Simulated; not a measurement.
# How many bands does the GW gap of SiO2 (I2_12_12_1) need?

Aim: see how the G0W0 gap of SiO2 (I2_12_12_1) on LDA moves with empty bands and screening cutoff, and what each rung costs.

Program: an electronic-structure code. Level of theory: G0W0 on LDA, plane waves, PAW; PAW set soft_1. Results are calculated unless marked as measured.

This is a report of a sequence of runs, with most program output left out.

## (1) The structure

It takes space group I2_12_12_1 (No. 24, orthorhombic). Conventional cell: a = 4.115 Å, b = 4.420 Å, c = 15.572 Å, α = 90.00°, β = 90.00°, γ = 90.00°. Nearest to Si lie 4 O at 1.62 to 1.63 Å. Nearest to Si lie 4 O at 1.62 to 1.64 Å. Nearest to O lie 2 Si at 1.62 to 1.63 Å. Nearest to O lie 2 Si at 1.62 Å. Nearest to O lie 2 Si at 1.64 Å. Farther neighbours and most contacts between anions are not listed.

Structure file:

```cif
data_structure
_symmetry_space_group_name_H-M 'I2_12_12_1'
_symmetry_Int_Tables_number 24
_cell_length_a 4.1154
_cell_length_b 4.4201
_cell_length_c 15.5724
_cell_angle_alpha 90.000
_cell_angle_beta 90.000
_cell_angle_gamma 90.000
_cell_volume 283.27
loop_
_atom_site_label
_atom_site_type_symbol
_atom_site_symmetry_multiplicity
_atom_site_Wyckoff_symbol
_atom_site_fract_x
_atom_site_fract_y
_atom_site_fract_z
_atom_site_occupancy
Si1 Si 4 c 0.50000 0.75000 0.81079 1
Si2 Si 4 c 0.00000 0.25000 0.56276 1
O1 O 8 d 0.23953 0.07180 0.62843 1
O2 O 4 a 0.32920 0.50000 0.75000 1
O3 O 4 b 0.25000 0.56295 0.00000 1
```

Geometry: measured cell, ions relaxed with LDA. The runs that relaxed it are not among those shown.

## (2) 127 empty bands, screening to 54 eV

G0W0 replaces the xc potential by the self-energy, built once from these orbitals. Only a window of levels is corrected, while the sums run over the empty bands that the input names. This step takes PAW set soft_1 files.

Input file input.yaml:

```yaml
crystal:
  lattice:
    - [-2.0577, 2.21005, 7.7862]
    - [2.0577, -2.21005, 7.7862]
    - [2.0577, 2.21005, -7.7862]
  atoms:
    - { symbol: Si, position: [0.5607868973, 0.8107868973, 0.75] }
    - { symbol: Si, position: [0.9392131027, 0.6892131027, 0.25] }
    - { symbol: Si, position: [0.8127622467, 0.0627622467, 0.75] }
    - { symbol: Si, position: [0.6872377533, 0.4372377533, 0.25] }
    - { symbol: O, position: [0.7002343136, 0.367965519, 0.8113341253] }
    - { symbol: O, position: [0.0566313938, 0.8889001883, 0.6886658747] }
    - { symbol: O, position: [0.7997656864, 0.6110998117, 0.6677312054] }
    - { symbol: O, position: [0.4433686062, 0.132034481, 0.8322687946] }
    - { symbol: O, position: [0.25, 0.5792044113, 0.3292044113] }
    - { symbol: O, position: [0.75, 0.9207955887, 0.1707955887] }
    - { symbol: O, position: [0.5629544324, 0.75, 0.3129544324] }
    - { symbol: O, position: [0.9370455676, 0.25, 0.1870455676] }
kpoints:
  mp_grid: { grid: [6, 6, 6] }
hamiltonian:
  xc: lda
  pseudopotentials: { kind: paw, paw: { folder: soft_1 }, xc_functional: pbe }
scf:
  occupations: { method: fixed }
gw:
  n_empty_bands: 127
  ecut_chi: 54
  qp_bands: [v4, c4]
  qp_kpoints: band_edges
  screening: { model: contour_deformation }
```

Launch:

```console
> dft run input.yaml --threads 3 --pin off --max-ram 92160MiB --backend cuda --events-out ev --progress --plain --runs-dir out --devices 1 --max-vram 13GiB
```

Wall time 2.5 min (1 × NVIDIA H100 80GB HBM3 (shared by 6 runs) with 3 threads of AMD EPYC 7R13 (Zen 3), shared host); peak memory 1.6 GiB.

Numbers from this step:

| Item | Value |
| --- | --- |
| bands summed | 159 |
| RPA ε∞ on this mesh (eigenvalues) | 2.342, 2.616, 2.679 |
| plane waves in the screening matrix | 125 |
| q-points in the mesh | 216 |
| G0W0 gap on the mesh | 8.265 eV |
| k of the valence top | 0, 0, -0.5 |
| k of the conduction bottom | 0, 0, 0 |
| starting gap on the mesh | 5.401 eV |
| Z at the valence top | 0.8084 |
| Z at the conduction bottom | 0.8626 |
| least direct G0W0 gap on the computed points | 8.332 eV |

The gap on the mesh goes from 5.40 eV to 8.27 eV, a correction of +2.86 eV. Between the two edge states, bare exchange in place of the xc potential would open the gap by 11.03 eV, and correlation takes back 8.17 eV.

## (3) 360 empty bands, screening to 108 eV

Bands and screening cutoff are moved together, since each hides the error of the other.

Edit input.yaml of step 2 so:

```diff
@@ -26,4 +26,4 @@
 gw:
-  n_empty_bands: 127
-  ecut_chi: 54
+  n_empty_bands: 360
+  ecut_chi: 108
   qp_bands: [v4, c4]
```

It took 5.6 min on 1 × NVIDIA H100 80GB HBM3 (shared by 6 runs) with 3 threads; peak memory 3.2 GiB.

This step gave:

- bands summed: 392
- RPA ε∞ on this mesh (eigenvalues): 2.333, 2.598, 2.659
- plane waves in the screening matrix: 357
- q-points in the mesh: 216
- G0W0 gap on the mesh: 8.371 eV
- k of the valence top: 0, 0, -0.5
- k of the conduction bottom: 0, 0, 0
- starting gap on the mesh: 5.401 eV
- Z at the valence top: 0.8000
- Z at the conduction bottom: 0.8570
- least direct G0W0 gap on the computed points: 8.433 eV

Against the run with 6×6×6 mesh, 127 empty bands, screening to 54 eV, PAW set soft_1 files, the gap moves by +0.11 eV.

## (4) 776 empty bands, screening to 180 eV

Edit input.yaml of step 3 so:

```diff
@@ -26,4 +26,4 @@
 gw:
-  n_empty_bands: 360
-  ecut_chi: 108
+  n_empty_bands: 776
+  ecut_chi: 180.0
   qp_bands: [v4, c4]
```

Run time: 16 min. Hardware: 1 × NVIDIA H100 80GB HBM3 (shared by 6 runs) with 3 threads; peak memory 8.4 GiB.

Numbers from this step:

- bands summed: 808
- RPA ε∞ on this mesh (eigenvalues): 2.324, 2.584, 2.645
- plane waves in the screening matrix: 773
- G0W0 gap on the mesh: 8.549 eV
- k of the valence top: 0, 0, -0.5
- k of the conduction bottom: 0, 0, 0
- starting gap on the mesh: 5.401 eV
- least direct G0W0 gap on the computed points: 8.609 eV

Against the run with 6×6×6 mesh, 360 empty bands, screening to 108 eV, PAW set soft_1 files, the gap moves by +0.18 eV.

## (5) Changing the k mesh: 4×4×4 mesh, 360 empty bands, screening to 108 eV, PAW set soft_1 files

A second mesh at equal bands and cutoff isolates the sampling error. Bands and cutoff differ from the step before, so it is read against an earlier run that matches them.

Edit input.yaml of step 4 so:

```diff
@@ -19,3 +19,3 @@
 kpoints:
-  mp_grid: { grid: [6, 6, 6] }
+  mp_grid: { grid: [4, 4, 4] }
 hamiltonian:
@@ -26,4 +26,4 @@
 gw:
-  n_empty_bands: 776
-  ecut_chi: 180.0
+  n_empty_bands: 360
+  ecut_chi: 108
   qp_bands: [v4, c4]
```

Elapsed: 46 s, on 1 × NVIDIA H100 80GB HBM3 (shared by 6 runs) with 3 threads; peak memory 1.8 GiB; 62 s of CPU time.

This step gave:

| Item | Value |
| --- | --- |
| bands summed | 392 |
| RPA ε∞ on this mesh (eigenvalues) | 2.333, 2.599, 2.659 |
| plane waves in the screening matrix | 357 |
| G0W0 gap on the mesh | 8.375 eV |
| k of the valence top | 0, 0, -0.5 |
| k of the conduction bottom | 0, 0, 0 |
| starting gap on the mesh | 5.401 eV |
| least direct G0W0 gap on the computed points | 8.437 eV |

Against the run with 6×6×6 mesh, 360 empty bands, screening to 108 eV, PAW set soft_1 files, the gap moves by +0.003 eV.

## (6) The runs together

Times are wall times on 1 × NVIDIA H100 80GB HBM3 (shared by 6 runs) with 3 threads of AMD EPYC 7R13 (Zen 3), shared host, good to a factor of about two.

```tsv
mesh	files	frequency	bands summed	cutoff (eV)	start (eV)	G0W0 (eV)	time	host memory (GiB)
6×6×6	PAW set soft_1	contour deformation	159	54	5.401	8.265	2.5 min	1.6
6×6×6	PAW set soft_1	contour deformation	392	108	5.401	8.371	5.6 min	3.2
6×6×6	PAW set soft_1	contour deformation	808	180	5.401	8.549	16 min	8.4
4×4×4	PAW set soft_1	contour deformation	392	108	5.401	8.375	46 s	1.8
```

How the two edges are built up, in eV (the quasiparticle level is the starting level plus Σx plus Σc less Vxc):

```tsv
run	edge	start	Σx	Σc	Vxc	Z	QP
159 bands	valence top	2.74	-26.76	4.65	-20.94	0.81	1.57
159 bands	conduction bottom	8.14	-8.96	-3.52	-14.19	0.86	9.83
392 bands	valence top	2.74	-26.76	4.43	-20.94	0.80	1.35
392 bands	conduction bottom	8.14	-8.96	-3.63	-14.19	0.86	9.72
808 bands	valence top	2.74	-26.76	4.17	-20.94	0.80	1.10
808 bands	conduction bottom	8.14	-8.96	-3.71	-14.19	0.85	9.65
```

## (7) Results

```json
{"159 bands, 54 eV": "8.265 eV", "392 bands, 108 eV": "8.371 eV", "808 bands, 180 eV": "8.549 eV", "estimated limit in bands and cutoff": "8.72 eV", "mesh and start": "6×6×6, LDA"}
```

What this shows: A line in one over the bands through the two highest rungs gives 8.72 eV, +0.17 eV from the top rung; the pair below gives 8.44 eV, so the estimate is still climbing. The rungs stand 0.45 eV (159 bands), 0.35 eV (392 bands) and 0.17 eV (808 bands) from it. From 159 to 808 bands the gap moves by +0.28 eV while the time grows 6.2-fold. Σc changes by −0.47 eV at the valence top and −0.19 eV at the conduction bottom, so the valence edge carries most of the change. On the 4×4×4 mesh in place of 6×6×6 the gap differs by +0.003 eV, of which +0.00 eV is already in the start.

[Paths, hosts, dates, memory and timing lines, banners, echoed tables and standing remarks are left out of the program output.]

[Logs are printed without paths, hosts, clocks, repeated set-up lines and the standing remarks that a program may print on its own settings, such as how far it seeks lower states.]

[Runs of the session that timed out or met a known fault of the program may be left out.]

[Cells called generated may have been cut or substituted from an entry of the Crystallography Open Database or the Materials Project.]

[Hosts, paths, dates, database ids (printed as entryN), source tags and the programs' standing remarks are cut or masked in the printed files.]
